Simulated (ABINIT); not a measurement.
**In2S3 (R-3c): G0W0 in ABINIT against the exchange cutoff**

Aim: move the exchange cutoff of a G0W0 run on In2S3 (R-3c) over a wide range.

Main program and level: ABINIT 10.8.3; PBEsol and many-body steps on it, plane waves.

## 1. Starting point

Symmetry: R-3c, No. 167, trigonal system. Conventional cell: a = 6.561 Å, b = 6.561 Å, c = 17.570 Å, α = 90.00°, β = 90.00°, γ = 120.00°. In has 6 S at 2.51 to 2.75 Å nearest. S has 4 In at 2.51 to 2.75 Å nearest. Farther neighbours and most contacts between anions are not listed.

The cell and positions come from the Crystallography Open Database and are kept as given unless a step says otherwise.

## 2. Screening, 2×2×2 mesh, 133 bands, screening to 106.1 eV

This step: ABINIT 10.8.3; RPA screening on PBEsol, plane waves, norm-conserving pseudopotentials.

The RPA dielectric matrix is built and inverted for each q.

The input, run.abi:

```
acell 3*1.0 Angstrom
rprim 
  3.280500000020 1.893997558088 5.856666666700
  -3.280500000020 1.893997558088 5.856666666700
  0.000000000000 -3.787995116177 5.856666666700
ntypat 2
znucl 49 16
natom 10
typat 1 1 1 1 2 2 2 2 2 2
xred 
  0.355000000000 0.355000000000 0.355000000000
  0.145000000000 0.145000000000 0.145000000000
  0.645000000000 0.645000000000 0.645000000000
  0.855000000000 0.855000000000 0.855000000000
  0.560000000000 0.940000000000 0.250000000000
  0.250000000000 0.560000000000 0.940000000000
  0.940000000000 0.250000000000 0.560000000000
  0.440000000000 0.060000000000 0.750000000000
  0.750000000000 0.440000000000 0.060000000000
  0.060000000000 0.750000000000 0.440000000000
pp_dirpath "pseudos"
pseudos "In.upf, S.upf"
ecut 31
ngkpt 2 2 2
nshiftk 1
shiftk 0 0 0
kptopt 1
chksymbreak 0
istwfk *1
occopt 1
irdwfk 1
optdriver 3
nband 133
ecuteps 3.9
inclvkb 2
awtr 1
symchi 1
indata_prefix "in"
outdata_prefix "out"
tmpdata_prefix "tmp"
```

Command:

```
$ OMP_NUM_THREADS=1 mpirun -n 8 abinit run.abi > log
```

The log of the run:

```text
.Version 10.8.3 of ABINIT. v10.8.2 released Aug 2026.

 Symmetries : space group R-3 c (#167); Bravais hR (rhombohedral)
[... echo of the input left out ...]
== DATASET  1 ==================================================================
-   mpi_nproc: 8, omp_nthreads: 1 (-1 if OMP is not activated)

--- !DatasetInfo
iteration_state: {dtset: 1, }
dimensions: {natom: 10, nkpt: 4, mband: 133, nsppol: 1, nspinor: 1, nspden: 1, mpw: 12219, }
cutoff_energies: {ecut:  31.0, pawecutdg:  -1.0, }
electrons: {nelect:   8.80000000E+01, charge:   0.00000000E+00, occopt:   1.00000000E+00, tsmear:   1.00000000E-02, }

 SCREENING: Calculation of the susceptibility and dielectric matrices

 Based on a program developped by R.W. Godby, V. Olevano, G. Onida, and L. Reining.
 Incorporated in ABINIT by V. Olevano, G.-M. Rignanese, and M. Torrent.
.Using double precision arithmetic ; gwpc =  8

[... cell and pseudopotentials left out ...]
--------------------------------------------------------------------------------

 ==== K-mesh for the wavefunctions ====
 Number of points in the irreducible wedge :     4
[... list of points left out ...]
 Together with 12 symmetry operations and time-reversal symmetry
 yields     8 points in the full Brillouin Zone.

 ==== Q-mesh for the screening function ====
 Number of points in the irreducible wedge :     4
[... list of points left out ...]
 Together with 12 symmetry operations and time-reversal symmetry
 yields     8 points in the full Brillouin Zone.

 setmesh: FFT mesh size selected  =    48x   48x   48
          total number of points  =       110592

 vcoul_init : cutoff-mode = AUXILIARY_FUNCTION
 q-points for optical limit:   1
     1)      0.000010    0.000020    0.000030

- screening: taking advantage of time-reversal symmetry
- Maximum band index for partially occupied states nbvw = 44
- Remaining bands to be divided among processors   nbcw = 89
- Number of bands treated by each node ~11

 Number of electrons calculated from density =   88.0000; Expected =   88.0000
 average of density, n =  0.059726
 r_s =    1.5870
 omega_plasma =   23.5743 [eV]

 calculating chi0 at frequencies [eV] :
  1    0.000000E+00    0.000000E+00
  2    0.000000E+00    2.357426E+01

--------------------------------------------------------------------------------
  q-point number  1        q = ( 0.000000, 0.000000, 0.000000) [r.l.u.]
--------------------------------------------------------------------------------
[... chi0 elements left out ...]
 For q-point:  0.000010 0.000020 0.000030
  dielectric constant =  41.4099
  dielectric constant without local fields =  43.7583

  Average fulfillment of the sum rule on Im[epsilon] for q-point    1 :     42.85  [%]
[... wings left out ...]
  q-point number  2        q = ( 0.500000, 0.000000, 0.000000) [r.l.u.]
--------------------------------------------------------------------------------
[... chi0 elements left out ...]
  Average fulfillment of the sum rule on Im[epsilon] for q-point    2 :     48.65  [%]

 [... 2 further q-points ...]
```

Wall time 34 s (8 MPI ranks of AMD EPYC 9B45 (Zen 5), shared host); peak memory 5.1 GiB; 4.5 min of CPU time.

This step gave:

```
ε∞ with local fields, on this mesh, along the program's q direction : 41.41
the same without local fields                                       : 43.76
plasma frequency                                                    : 23.57 eV
plane waves in the screening matrix                                 : 549
```

Local fields lower ε∞ by 5 %. On a Γ-centred mesh this coarse the value itself is usually too large, while a short band sum pulls it down.

## 3. 3.1 Ha

This step: G0W0 on PBEsol, plane waves, norm-conserving pseudopotentials.

Changes to run.abi since step 2:

```diff
@@ -31,8 +31,17 @@
 irdwfk 1
-optdriver 3
+optdriver 4
 nband 133
+gwcalctyp 0
+ecutsigx 3.1
+symsigma 1
+nkptgw 2
+kptgw 
+  0.5000000000 0.0000000000 0.0000000000
+  0.0000000000 0.0000000000 0.0000000000
+bdgw 
+  43 46
+  43 46
 ecuteps 3.9
-inclvkb 2
-awtr 1
-symchi 1
+irdscr 1
+ppmodel 1
 indata_prefix "in"
```

The log of the run:

```text
.Version 10.8.3 of ABINIT. v10.8.2 released Aug 2026.

 Symmetries : space group R-3 c (#167); Bravais hR (rhombohedral)
[... echo of the input left out ...]
== DATASET  1 ==================================================================
-   mpi_nproc: 8, omp_nthreads: 1 (-1 if OMP is not activated)

--- !DatasetInfo
iteration_state: {dtset: 1, }
dimensions: {natom: 10, nkpt: 4, mband: 133, nsppol: 1, nspinor: 1, nspden: 1, mpw: 12219, }
cutoff_energies: {ecut:  31.0, pawecutdg:  -1.0, }
electrons: {nelect:   8.80000000E+01, charge:   0.00000000E+00, occopt:   1.00000000E+00, tsmear:   1.00000000E-02, }

 SIGMA: Calculation of the GW corrections

 Based on a program developped by R.W. Godby, V. Olevano, G. Onida, and L. Reining.
 Incorporated in ABINIT by V. Olevano, G.-M. Rignanese, and M. Torrent.
.Using double precision arithmetic ; gwpc =  8

[... cell and pseudopotentials left out ...]
--------------------------------------------------------------------------------

 ==== K-mesh for the wavefunctions ====
 Number of points in the irreducible wedge :     4
[... list of points left out ...]
 Together with 12 symmetry operations and time-reversal symmetry
 yields     8 points in the full Brillouin Zone.

 ==== Q-mesh for screening function ====
 Number of points in the irreducible wedge :     4
[... list of points left out ...]
 Together with 12 symmetry operations and time-reversal symmetry
 yields     8 points in the full Brillouin Zone.

 vcoul_init : cutoff-mode = AUXILIARY_FUNCTION
 q-points for optical limit:   1
     1)      0.000010    0.000020    0.000030
 setmesh: FFT mesh size selected  =    48x   48x   48
          total number of points  =       110592

 Number of electrons calculated from density =   88.0000; Expected =   88.0000
 average of density, n =  0.059726
 r_s =    1.5870
 omega_plasma =   23.5743 [eV]

 === KS Band Gaps ===
  >>>> For spin  1
   Minimum direct gap =   0.6855 [eV], located at k-point      :   0.0000  0.0000  0.0000
   Fundamental gap    =   0.6104 [eV], Top of valence bands at :   0.5000  0.0000  0.0000
                                       Bottom of conduction at :   0.0000  0.0000  0.0000
 SIGMA fundamental parameters:
 PLASMON POLE MODEL  1
 number of plane-waves for SigmaX                  381
 number of plane-waves for SigmaC and W            381
 number of plane-waves for wavefunctions         12219
 number of bands                                   133
 number of independent spin polarizations            1
 number of spinorial components                      1
 number of k-points in IBZ                           4
 number of q-points in IBZ                           4
 number of symmetry operations                      12
 number of k-points in BZ                            8
 number of q-points in BZ                            8
 number of frequencies for dSigma/dE                 9
 frequency step for dSigma/dE [eV]                0.25
 number of omega for Sigma on real axis              0
 max omega for Sigma on real axis  [eV]           0.00
 zcut for avoiding poles [eV]                     0.10

 EPSILON^-1 parameters (SCR file):
 dimension of the eps^-1 matrix on file            549
 dimension of the eps^-1 matrix used               381
 number of plane-waves for wavefunctions         12219
 number of bands                                   133
 number of q-points in IBZ                           4
 number of frequencies                               2
 number of real frequencies                          1
 number of imag frequencies                          1

 matrix elements of self-energy operator (all in [eV])

 Perturbative Calculation

--- !SelfEnergy_ee
iteration_state: {dtset: 1, }
kpoint     : [   0.500,    0.000,    0.000, ]
spin       : 1
KS_gap     :    2.398
QP_gap     :    3.019
Delta_QP_KS:    0.622
data: !SigmaeeData |
     Band     E0 <VxcDFT>   SigX SigC(E0)      Z dSigC/dE  Sig(E)    E-E0       E
       43   4.173 -13.255 -15.080   2.706   0.772  -0.295 -12.574   0.681   4.853
       44   4.173 -13.255 -15.080   2.706   0.772  -0.295 -12.574   0.681   4.853
       45   6.570 -12.226  -7.985  -2.607   0.797  -0.255 -10.924   1.302   7.873
       46   6.570 -12.226  -7.985  -2.607   0.797  -0.255 -10.924   1.302   7.873

--- !SelfEnergy_ee
iteration_state: {dtset: 1, }
kpoint     : [   0.000,    0.000,    0.000, ]
spin       : 1
KS_gap     :    0.685
QP_gap     :    1.554
Delta_QP_KS:    0.869
data: !SigmaeeData |
     Band     E0 <VxcDFT>   SigX SigC(E0)      Z dSigC/dE  Sig(E)    E-E0       E
       43   4.098 -13.116 -15.129   2.761   0.771  -0.297 -12.539   0.577   4.675
       44   4.098 -13.116 -15.129   2.761   0.771  -0.297 -12.539   0.577   4.675
       45   4.783 -12.975  -8.521  -2.648   0.801  -0.249 -11.529   1.446   6.229
       46   6.558 -12.534  -8.617  -2.371   0.790  -0.265 -11.312   1.222   7.780

== END DATASET(S) ==============================================================
================================================================================

 -outvars: echo values of variables after computation  --------
           etotal      0.0000000000E+00
            nband         133
             nkpt           4
          spgroup         167
 [... the other variables as echoed above ...]

 Calculation completed.
```

The job ended after 6.2 s (8 MPI ranks; peak memory 2.5 GiB).

Numbers from this step:

```
G0W0 gap on the points computed              : 1.376 eV
starting gap on the mesh                     : 0.6106 eV
k of the valence top                         : 0.5, 0, 0
k of the conduction bottom                   : 0, 0, 0
Z at the valence top                         : 0.772
Z at the conduction bottom                   : 0.801
least direct G0W0 gap on the computed points : 1.554 eV
```

## 4. 6.2 Ha

Changes to run.abi since step 3:

```diff
@@ -34,3 +34,3 @@
 gwcalctyp 0
-ecutsigx 3.1
+ecutsigx 6.2
 symsigma 1
```

The log of the run:

```text
.Version 10.8.3 of ABINIT. v10.8.2 released Aug 2026.

 Symmetries : space group R-3 c (#167); Bravais hR (rhombohedral)
[... echo of the input left out ...]
== DATASET  1 ==================================================================
-   mpi_nproc: 8, omp_nthreads: 1 (-1 if OMP is not activated)

--- !DatasetInfo
iteration_state: {dtset: 1, }
dimensions: {natom: 10, nkpt: 4, mband: 133, nsppol: 1, nspinor: 1, nspden: 1, mpw: 12219, }
cutoff_energies: {ecut:  31.0, pawecutdg:  -1.0, }
electrons: {nelect:   8.80000000E+01, charge:   0.00000000E+00, occopt:   1.00000000E+00, tsmear:   1.00000000E-02, }

 SIGMA: Calculation of the GW corrections

 Based on a program developped by R.W. Godby, V. Olevano, G. Onida, and L. Reining.
 Incorporated in ABINIT by V. Olevano, G.-M. Rignanese, and M. Torrent.
.Using double precision arithmetic ; gwpc =  8

[... cell and pseudopotentials left out ...]
--------------------------------------------------------------------------------

 ==== K-mesh for the wavefunctions ====
 Number of points in the irreducible wedge :     4
[... list of points left out ...]
 Together with 12 symmetry operations and time-reversal symmetry
 yields     8 points in the full Brillouin Zone.

 ==== Q-mesh for screening function ====
 Number of points in the irreducible wedge :     4
[... list of points left out ...]
 Together with 12 symmetry operations and time-reversal symmetry
 yields     8 points in the full Brillouin Zone.

 vcoul_init : cutoff-mode = AUXILIARY_FUNCTION
 q-points for optical limit:   1
     1)      0.000010    0.000020    0.000030
 setmesh: FFT mesh size selected  =    48x   48x   48
          total number of points  =       110592

 Number of electrons calculated from density =   88.0000; Expected =   88.0000
[...]
number of omega for Sigma on real axis              0
 max omega for Sigma on real axis  [eV]           0.00
 zcut for avoiding poles [eV]                     0.10

 EPSILON^-1 parameters (SCR file):
 dimension of the eps^-1 matrix on file            549
 dimension of the eps^-1 matrix used               549
 number of plane-waves for wavefunctions         12219
 number of bands                                   133
 number of q-points in IBZ                           4
 number of frequencies                               2
 number of real frequencies                          1
 number of imag frequencies                          1

 matrix elements of self-energy operator (all in [eV])

 Perturbative Calculation

--- !SelfEnergy_ee
iteration_state: {dtset: 1, }
kpoint     : [   0.500,    0.000,    0.000, ]
spin       : 1
KS_gap     :    2.398
QP_gap     :    2.914
Delta_QP_KS:    0.517
data: !SigmaeeData |
     Band     E0 <VxcDFT>   SigX SigC(E0)      Z dSigC/dE  Sig(E)    E-E0       E
       43   4.173 -13.255 -15.385   2.700   0.771  -0.298 -12.816   0.439   4.612
       44   4.173 -13.255 -15.385   2.700   0.771  -0.298 -12.816   0.439   4.612
       45   6.570 -12.226  -8.425  -2.600   0.796  -0.257 -11.270   0.956   7.526
[...]
--- !SelfEnergy_ee
iteration_state: {dtset: 1, }
kpoint     : [   0.000,    0.000,    0.000, ]
spin       : 1
KS_gap     :    0.685
QP_gap     :    1.333
Delta_QP_KS:    0.648
data: !SigmaeeData |
     Band     E0 <VxcDFT>   SigX SigC(E0)      Z dSigC/dE  Sig(E)    E-E0       E
[...]
45   4.783 -12.975  -9.081  -2.647   0.800  -0.251 -11.978   0.997   5.780
       46   6.558 -12.534  -9.044  -2.365   0.789  -0.267 -11.646   0.887   7.445

== END DATASET(S) ==============================================================
================================================================================

 -outvars: echo values of variables after computation  --------
           etotal      0.0000000000E+00
            nband         133
             nkpt           4
          spgroup         167
 [... the other variables as echoed above ...]

 Calculation completed.
```

Elapsed: 9.2 s, on 8 MPI ranks; peak memory 2.7 GiB.

This step gave:

```
G0W0 gap on the points computed              : 1.168 eV
starting gap on the mesh                     : 0.6106 eV
k of the valence top                         : 0.5, 0, 0
k of the conduction bottom                   : 0, 0, 0
Z at the valence top                         : 0.771
Z at the conduction bottom                   : 0.8
least direct G0W0 gap on the computed points : 1.333 eV
```

## 5. 12.4 Ha

The self-energy is evaluated for the states that the input lists, and the levels follow from it, in one-shot runs by the linearised quasiparticle equation.

Changes to run.abi since step 4:

```diff
@@ -34,3 +34,3 @@
 gwcalctyp 0
-ecutsigx 6.2
+ecutsigx 12.4
 symsigma 1
```

The log of the run:

```text
.Version 10.8.3 of ABINIT. v10.8.2 released Aug 2026.

 Symmetries : space group R-3 c (#167); Bravais hR (rhombohedral)
[... echo of the input left out ...]
== DATASET  1 ==================================================================
-   mpi_nproc: 8, omp_nthreads: 1 (-1 if OMP is not activated)

--- !DatasetInfo
iteration_state: {dtset: 1, }
dimensions: {natom: 10, nkpt: 4, mband: 133, nsppol: 1, nspinor: 1, nspden: 1, mpw: 12219, }
cutoff_energies: {ecut:  31.0, pawecutdg:  -1.0, }
[...]
Band     E0 <VxcDFT>   SigX SigC(E0)      Z dSigC/dE  Sig(E)    E-E0       E
[...]
45   4.783 -12.975  -9.148  -2.647   0.800  -0.251 -12.032   0.944   5.727
       46   6.558 -12.534  -9.094  -2.365   0.789  -0.267 -11.686   0.847   7.405

== END DATASET(S) ==============================================================
================================================================================

 -outvars: echo values of variables after computation  --------
           etotal      0.0000000000E+00
            nband         133
             nkpt           4
          spgroup         167
 [... the other variables as echoed above ...]

 Calculation completed.
```

It took 9.3 s on 8 MPI ranks; peak memory 2.7 GiB; 72 s of CPU time.

Numbers from this step:

```
G0W0 gap on the points computed              : 1.169 eV
starting gap on the mesh                     : 0.6106 eV
k of the valence top                         : 0.5, 0, 0
k of the conduction bottom                   : 0, 0, 0
least direct G0W0 gap on the computed points : 1.316 eV
```

The gap on the mesh goes from 0.61 eV to 1.17 eV, a correction of +0.56 eV.

(Part 1 of 2 ends here.)

[Paths, hosts, dates, memory and timing lines, banners, echoed tables and standing remarks are left out of the program output.]

[Logs are printed without paths, hosts, clocks, repeated set-up lines and the standing remarks that a program may print on its own settings, such as how far it seeks lower states.]

[Runs of the session that timed out or met a known fault of the program may be left out.]

[Hosts, paths, dates, database ids (printed as entryN), source tags and the programs' standing remarks are cut or masked in the printed files.]

[G0W0 gaps are taken among the corrected bands and points alone; a level outside them can change the order at an edge.]

[Where the unnamed code stands beside ABINIT at settings called matched, ABINIT's density can come from a denser mesh and the files from another edition; pairs whose starting gaps differed by over 0.03 eV were left out, so agreement reads better than it is.]
